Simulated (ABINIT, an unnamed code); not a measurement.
# How the form of the self-energy moves the gap of NaTaO3 (P4/mbm)

Aim: compare treatments of exchange, screening and correlation for the gap of NaTaO3 (P4/mbm).

Calculated with ABINIT 10.8.3; LDA and many-body steps on it, plane waves.

This is a report of a sequence of runs, with most program output left out.

### Step 1. The starting structure

The structure is tetragonal, space group P4/mbm (No. 127). The conventional cell has a = 5.550 Å, b = 5.550 Å, c = 3.933 Å, α = 90.00°, β = 90.00°, γ = 90.00°. Nearest to Na lie 12 O at 2.65 to 2.91 Å. Nearest to Ta lie 6 O at 1.97 Å. O has 2 Ta at 1.97 Å and 4 Na at 2.78 Å nearest. Nearest to O lie 2 Ta at 1.97 Å and 4 Na at 2.65 to 2.91 Å. Farther neighbours and most contacts between anions are not listed.

As a file:

```cif
data_structure
_symmetry_space_group_name_H-M 'P4/mbm'
_symmetry_Int_Tables_number 127
_cell_length_a 5.5503
_cell_length_b 5.5503
_cell_length_c 3.9335
_cell_angle_alpha 90.000
_cell_angle_beta 90.000
_cell_angle_gamma 90.000
_cell_volume 121.17
loop_
_atom_site_label
_atom_site_type_symbol
_atom_site_symmetry_multiplicity
_atom_site_Wyckoff_symbol
_atom_site_fract_x
_atom_site_fract_y
_atom_site_fract_z
_atom_site_occupancy
Na1 Na 2 c 0.00000 0.50000 0.50000 1
Ta1 Ta 2 a 0.00000 0.00000 0.00000 1
O1 O 2 b 0.00000 0.00000 0.50000 1
O2 O 4 g 0.27410 0.77410 0.00000 1
```

The cell and positions come from the Crystallography Open Database and are kept as given unless a step says otherwise. Spin-orbit coupling is left out unless a step names it.

### Step 2. Empty states on the mesh, 2×2×4 mesh, 441 bands

This step: ABINIT 10.8.3; DFT, LDA, plane waves, norm-conserving pseudopotentials.

The sums over transitions need many empty states on a uniform mesh; this step solves for them.

Contents of run.abi:

```
acell 3*1.0 Angstrom
rprim 
  5.550300000000 0.000000000000 0.000000000000
  0.000000000000 5.550300000000 0.000000000000
  0.000000000000 0.000000000000 3.933500000000
ntypat 3
znucl 11 73 8
natom 10
typat 1 1 2 2 3 3 3 3 3 3
xred 
  0.000000000000 0.500000000000 0.500000000000
  0.500000000000 0.000000000000 0.500000000000
  0.000000000000 0.000000000000 0.000000000000
  0.500000000000 0.500000000000 0.000000000000
  0.000000000000 0.000000000000 0.500000000000
  0.500000000000 0.500000000000 0.500000000000
  0.274100000000 0.774100000000 0.000000000000
  0.225900000000 0.274100000000 0.000000000000
  0.725900000000 0.225900000000 0.000000000000
  0.774100000000 0.725900000000 0.000000000000
pp_dirpath "pseudos"
pseudos "Na.upf, Ta.upf, O.upf"
ecut 38
ngkpt 2 2 4
nshiftk 1
shiftk 0 0 0
kptopt 1
chksymbreak 0
iscf -2
irdden 1
istwfk *1
nband 441
nbdbuf 40
tolwfr 1e-09
nstep 60
prtvol 0
indata_prefix "in"
outdata_prefix "out"
tmpdata_prefix "tmp"
```

Run with:

```
OMP_NUM_THREADS=1 mpirun -n 4 abinit run.abi > log
```

Run time: 17 min. Hardware: 4 MPI ranks of Arm Neoverse V1, shared host; peak memory 0.91 GiB; 68 min of CPU time.

This step gave:

```
gap                                                           : 2.260 eV
k of the valence top                                          : 0, 0, 0.5
k of the conduction bottom                                    : 0, 0, 0
least direct gap                                              : 2.415 eV
k points computed                                             : 9
lowest point of the top converged band, above the valence top : 110.8197 eV
```

On this mesh the gap is 2.260 eV.

The density comes from a self-consistent run that is not shown.

### Step 3. Screening, 2×2×4 mesh, 187 bands, screening to 141.5 eV

The RPA dielectric matrix is built and inverted for each q.

This step: RPA screening on LDA, plane waves, norm-conserving pseudopotentials.

run.abi, as its differences from that of step 2:

```diff
@@ -28,10 +28,11 @@
 chksymbreak 0
-iscf -2
-irdden 1
 istwfk *1
-nband 441
-nbdbuf 40
-tolwfr 1e-09
-nstep 60
-prtvol 0
+occopt 1
+irdwfk 1
+optdriver 3
+nband 187
+ecuteps 5.2
+inclvkb 2
+awtr 1
+symchi 1
 indata_prefix "in"
```

Run time: 5.1 min. Hardware: 4 MPI ranks; peak memory 3.4 GiB; 21 min of CPU time.

Numbers from this step:

| Quantity | Value |
| --- | --- |
| ε∞ with local fields, on this mesh, along the program's q direction | 5.648 |
| the same without local fields | 5.949 |
| plasma frequency | 30.17 eV |
| plane waves in the screening matrix | 479 |

Local fields lower ε∞ by 5 %. On a Γ-centred mesh this coarse the value itself is usually too large, while a short band sum pulls it down.

### Step 4. G0W0, Godby-Needs plasmon pole

The self-energy is evaluated for the states that the input lists, and the levels follow from it, in one-shot runs by the linearised quasiparticle equation.

This step: G0W0 on LDA, plane waves, norm-conserving pseudopotentials.

run.abi, as its differences from that of step 3:

```diff
@@ -31,8 +31,17 @@
 irdwfk 1
-optdriver 3
+optdriver 4
 nband 187
+gwcalctyp 0
+ecutsigx 38
+symsigma 1
+nkptgw 2
+kptgw 
+  0.0000000000 0.0000000000 0.5000000000
+  0.0000000000 0.0000000000 0.0000000000
+bdgw 
+  39 43
+  38 42
 ecuteps 5.2
-inclvkb 2
-awtr 1
-symchi 1
+irdscr 1
+ppmodel 1
 indata_prefix "in"
```

It took 51 s on 4 MPI ranks; peak memory 2.4 GiB; 3.4 min of CPU time.

Numbers from this step:

* G0W0 gap on the points computed: 3.979 eV
* starting gap on the mesh: 2.260 eV
* k of the valence top: 0, 0, 0.5
* k of the conduction bottom: 0, 0, 0
* Z at the valence top: 0.772
* Z at the conduction bottom: 0.829
* least direct G0W0 gap on the computed points: 4.199 eV

The gap on the mesh goes from 2.26 eV to 3.98 eV, a correction of +1.72 eV.

### Step 5. G0W0, von der Linden-Horsch plasmon pole

run.abi, as its differences from that of step 4:

```diff
@@ -45,3 +45,3 @@
 irdscr 1
-ppmodel 1
+ppmodel 3
 indata_prefix "in"
```

Run time: 23 s. Hardware: 4 MPI ranks; peak memory 2.1 GiB.

This step gave:

* G0W0 gap on the points computed: 3.937 eV
* starting gap on the mesh: 2.260 eV
* k of the valence top: 0, 0, 0.5
* k of the conduction bottom: 0, 0, 0
* Z at the valence top: 0.843
* Z at the conduction bottom: 0.88
* least direct G0W0 gap on the computed points: 4.18 eV

Against G0W0 in ABINIT (2×2×4 mesh, 187 bands, screening to 141.5 eV, Godby-Needs plasmon pole), the gap moves by −0.042 eV.

### Step 6. G0W0, Engel-Farid plasmon pole

run.abi, as its differences from that of step 5:

```diff
@@ -45,3 +45,3 @@
 irdscr 1
-ppmodel 3
+ppmodel 4
 indata_prefix "in"
```

Run time: 24 s. Hardware: 4 MPI ranks; peak memory 2.1 GiB.

Numbers from this step:

```yaml
g0w0_gap_on_the_points_computed: 3.944 eV
starting_gap_on_the_mesh: 2.260 eV
k_of_the_valence_top: 0, 0, 0.5
k_of_the_conduction_bottom: 0, 0, 0
least_direct_g0w0_gap_on_the_computed_points: 4.173 eV
```

Against G0W0 in ABINIT (2×2×4 mesh, 187 bands, screening to 141.5 eV, Godby-Needs plasmon pole), the gap moves by −0.035 eV.

### Step 7. One-shot Hartree-Fock

This step: one-shot Hartree-Fock on LDA, plane waves, norm-conserving pseudopotentials.

run.abi, as its differences from that of step 6:

```diff
@@ -32,4 +32,4 @@
 optdriver 4
-nband 187
-gwcalctyp 0
+nband 44
+gwcalctyp 5
 ecutsigx 38
@@ -43,5 +43,4 @@
   38 42
-ecuteps 5.2
-irdscr 1
-ppmodel 4
+ixc_sigma 40
+fftgw 31
 indata_prefix "in"
```

Wall time 5.9 s (4 MPI ranks); peak memory 0.46 GiB.

This step gave:

| Item | Value |
| --- | --- |
| quasiparticle gap on the points computed | 13.09 eV |
| starting gap on the mesh | 2.260 eV |
| k of the valence top | 0, 0, 0.5 |
| k of the conduction bottom | 0, 0, 0 |
| least direct quasiparticle gap on the computed points | 13.41 eV |

Against G0W0 in ABINIT (2×2×4 mesh, 187 bands, screening to 141.5 eV, Godby-Needs plasmon pole), the gap moves by +9.113 eV.

### Step 8. Screening, 2×2×4 mesh, 187 bands, screening to 141.5 eV

This step: RPA screening on LDA, plane waves, norm-conserving pseudopotentials.

run.abi, as its differences from that of step 7:

```diff
@@ -31,16 +31,14 @@
 irdwfk 1
-optdriver 4
-nband 44
-gwcalctyp 5
-ecutsigx 38
-symsigma 1
-nkptgw 2
-kptgw 
-  0.0000000000 0.0000000000 0.5000000000
-  0.0000000000 0.0000000000 0.0000000000
-bdgw 
-  39 43
-  38 42
-ixc_sigma 40
-fftgw 31
+optdriver 3
+nband 187
+ecuteps 5.2
+inclvkb 2
+awtr 1
+symchi 1
+gwcalctyp 2
+nfreqre 16
+freqremax 40 eV
+nfreqim 8
+spmeth 1
+nomegasf 120
 indata_prefix "in"
```

Wall time 7.6 min (4 MPI ranks); peak memory 4.8 GiB.

This step gave:

```
ε∞ with local fields, on this mesh, along the program's q direction : 5.736
the same without local fields                                       : 6.043
plasma frequency                                                    : 30.17 eV
plane waves in the screening matrix                                 : 479
```

### Step 9. G0W0, contour deformation

This step: G0W0 on LDA, plane waves, norm-conserving pseudopotentials.

run.abi, as its differences from that of step 8:

```diff
@@ -31,14 +31,16 @@
 irdwfk 1
-optdriver 3
+optdriver 4
 nband 187
+gwcalctyp 2
+ecutsigx 38
+symsigma 1
+nkptgw 2
+kptgw 
+  0.0000000000 0.0000000000 0.5000000000
+  0.0000000000 0.0000000000 0.0000000000
+bdgw 
+  39 43
+  38 42
 ecuteps 5.2
-inclvkb 2
-awtr 1
-symchi 1
-gwcalctyp 2
-nfreqre 16
-freqremax 40 eV
-nfreqim 8
-spmeth 1
-nomegasf 120
+irdscr 1
 indata_prefix "in"
```

Wall time 31 s (4 MPI ranks); peak memory 3.5 GiB; 2 min of CPU time.

This step gave:

```
G0W0 gap on the points computed              : 3.948 eV
starting gap on the mesh                     : 2.260 eV
k of the valence top                         : 0, 0, 0.5
k of the conduction bottom                   : 0, 0, 0
least direct G0W0 gap on the computed points : 4.16 eV
```

Against G0W0 in ABINIT (2×2×4 mesh, 187 bands, screening to 141.5 eV, Godby-Needs plasmon pole), the gap moves by −0.031 eV.

### Step 10. Side by side

Times are wall times on 4 MPI ranks of Arm Neoverse V1, shared host, good to a factor of about two. A run's time includes the screening step that it read.

| run | mesh | bands | screening cutoff (eV) | DFT gap (eV) | gap on the mesh (eV) | direct (eV) | ε∞ used | time |
| --- | --- | --- | --- | --- | --- | --- | --- | --- |
| G0W0, Godby-Needs plasmon pole | 2×2×4 | 187 | 141.5 | 2.260 | 3.979 | 4.199 | 5.65 | 6 min |
| G0W0, von der Linden-Horsch plasmon pole | 2×2×4 | 187 | 141.5 | 2.260 | 3.937 | 4.180 | 5.65 | 5.5 min |
| G0W0, Engel-Farid plasmon pole | 2×2×4 | 187 | 141.5 | 2.260 | 3.944 | 4.173 | 5.65 | 5.5 min |
| one-shot Hartree-Fock | 2×2×4 | - | - | 2.260 | 13.092 | 13.411 | - | 5.9 s |
| G0W0, contour deformation | 2×2×4 | 187 | 141.5 | 2.260 | 3.948 | 4.160 | 5.74 | 8.1 min |

### Step 11. Outcome

```yaml
g0w0_godby_needs_plasmon_pole: 3.979 eV
g0w0_von_der_linden_horsch_plasmon_pole: 3.937 eV
g0w0_engel_farid_plasmon_pole: 3.944 eV
one_shot_hartree_fock: 13.092 eV
g0w0_contour_deformation: 3.948 eV
known_limits: not at the basis limit; no spin-orbit coupling; coarse k mesh
```

What this shows: G0W0, von der Linden-Horsch plasmon pole: −0.042 eV against G0W0, Godby-Needs plasmon pole. G0W0, Engel-Farid plasmon pole: −0.035 eV against G0W0, Godby-Needs plasmon pole. One-shot Hartree-Fock: +9.113 eV against G0W0, Godby-Needs plasmon pole. G0W0, contour deformation: −0.031 eV against G0W0, Godby-Needs plasmon pole. Bare exchange alone opens the gap to 13.09 eV; against G0W0, correlation takes back 9.11 eV. Bands and cutoff are finite, so the gap is not at the basis limit. The miss can reach some tenths of an eV and take either sign; the mesh is an error of its own. In the G0W0 runs levels were corrected at 2 k points alone, so a gap called «on the mesh» is the least over those, and an edge elsewhere would be missed. The 2×2×4 mesh is coarse for this cell, which bears on the long-range parts of exchange and screening. The many-body steps are scalar-relativistic: spin-orbit coupling is not in them.

[Paths, hosts, dates, memory and timing lines, banners, echoed tables and standing remarks are left out of the program output.]

[Logs are printed without paths, hosts, clocks, repeated set-up lines and the standing remarks that a program may print on its own settings, such as how far it seeks lower states.]

[Runs of the session that timed out or met a known fault of the program may be left out.]

[Hosts, paths, dates, database ids (printed as entryN), source tags and the programs' standing remarks are cut or masked in the printed files.]

[G0W0 gaps are taken among the corrected bands and points alone; a level outside them can change the order at an edge.]

[Where the unnamed code stands beside ABINIT at settings called matched, ABINIT's density can come from a denser mesh and the files from another edition; pairs whose starting gaps differed by over 0.03 eV were left out, so agreement reads better than it is.]
